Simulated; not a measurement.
Planning a GW calculation on GeSe (Pnma).

The database entry behind the starting cell differs from later determinations by our own check (about 0.3 % short), so it need not match the best structure at ambient conditions.

```xyz
8
Lattice="10.7900 0.0000 0.0000 0.0000 3.8200 0.0000 0.0000 0.0000 4.3800" Properties=species:S:1:pos:R:3 pbc="T T T"
Ge    1.3056    2.8650    3.9157
Ge    6.7006    2.8650    2.6543
Ge    4.0894    0.9550    1.7257
Ge    9.4844    0.9550    0.4643
Se    9.1931    2.8650    2.1769
Se    3.7981    2.8650    0.0131
Se    6.9919    0.9550    4.3669
Se    1.5969    0.9550    2.2031
```

The cell and positions come from the Crystallography Open Database and are kept as given unless a step says otherwise. PAW set soft_2, made with PBE.

Runs so far (start PBE, default PAW files, 2×4×4 mesh). Times are wall times on 1 × NVIDIA H100 80GB HBM3 (shared by 6 runs) with 3 threads of AMD EPYC 7R13 (Zen 3), shared host, good to a factor of about two.

| bands summed | cutoff (eV) | gap on the mesh (eV) | time |
| --- | --- | --- | --- |
| 236 | 57 | 0.966 | 26 s |
| 558 | 114 | 1.098 | 43 s |

Question: What should the next rung give, with 1133 bands and screening to 190 eV, and where is the limit?

The error falls about as one over the bands when the cutoff rises with them. A line through the two highest rungs given predicts 1.147 eV; the run gave 1.167 eV, close to it. The two highest rungs put the limit near 1.234 eV, the pair below near 1.195 eV; their difference is a rough measure of what is unsettled in bands and cutoff; the mesh is a separate error.

Gaps are over the mesh's points; an edge off the mesh would be missed. Limits: not at the basis limit; no spin-orbit coupling; coarse k mesh.

[Paths, hosts, dates, memory and timing lines, banners, echoed tables and standing remarks are left out of the program output.]

[Logs are printed without paths, hosts, clocks, repeated set-up lines and the standing remarks that a program may print on its own settings, such as how far it seeks lower states.]

[Runs of the session that timed out or met a known fault of the program may be left out.]

[Cells called generated may have been cut or substituted from an entry of the Crystallography Open Database or the Materials Project.]

[Hosts, paths, dates, database ids (printed as entryN), source tags and the programs' standing remarks are cut or masked in the printed files.]
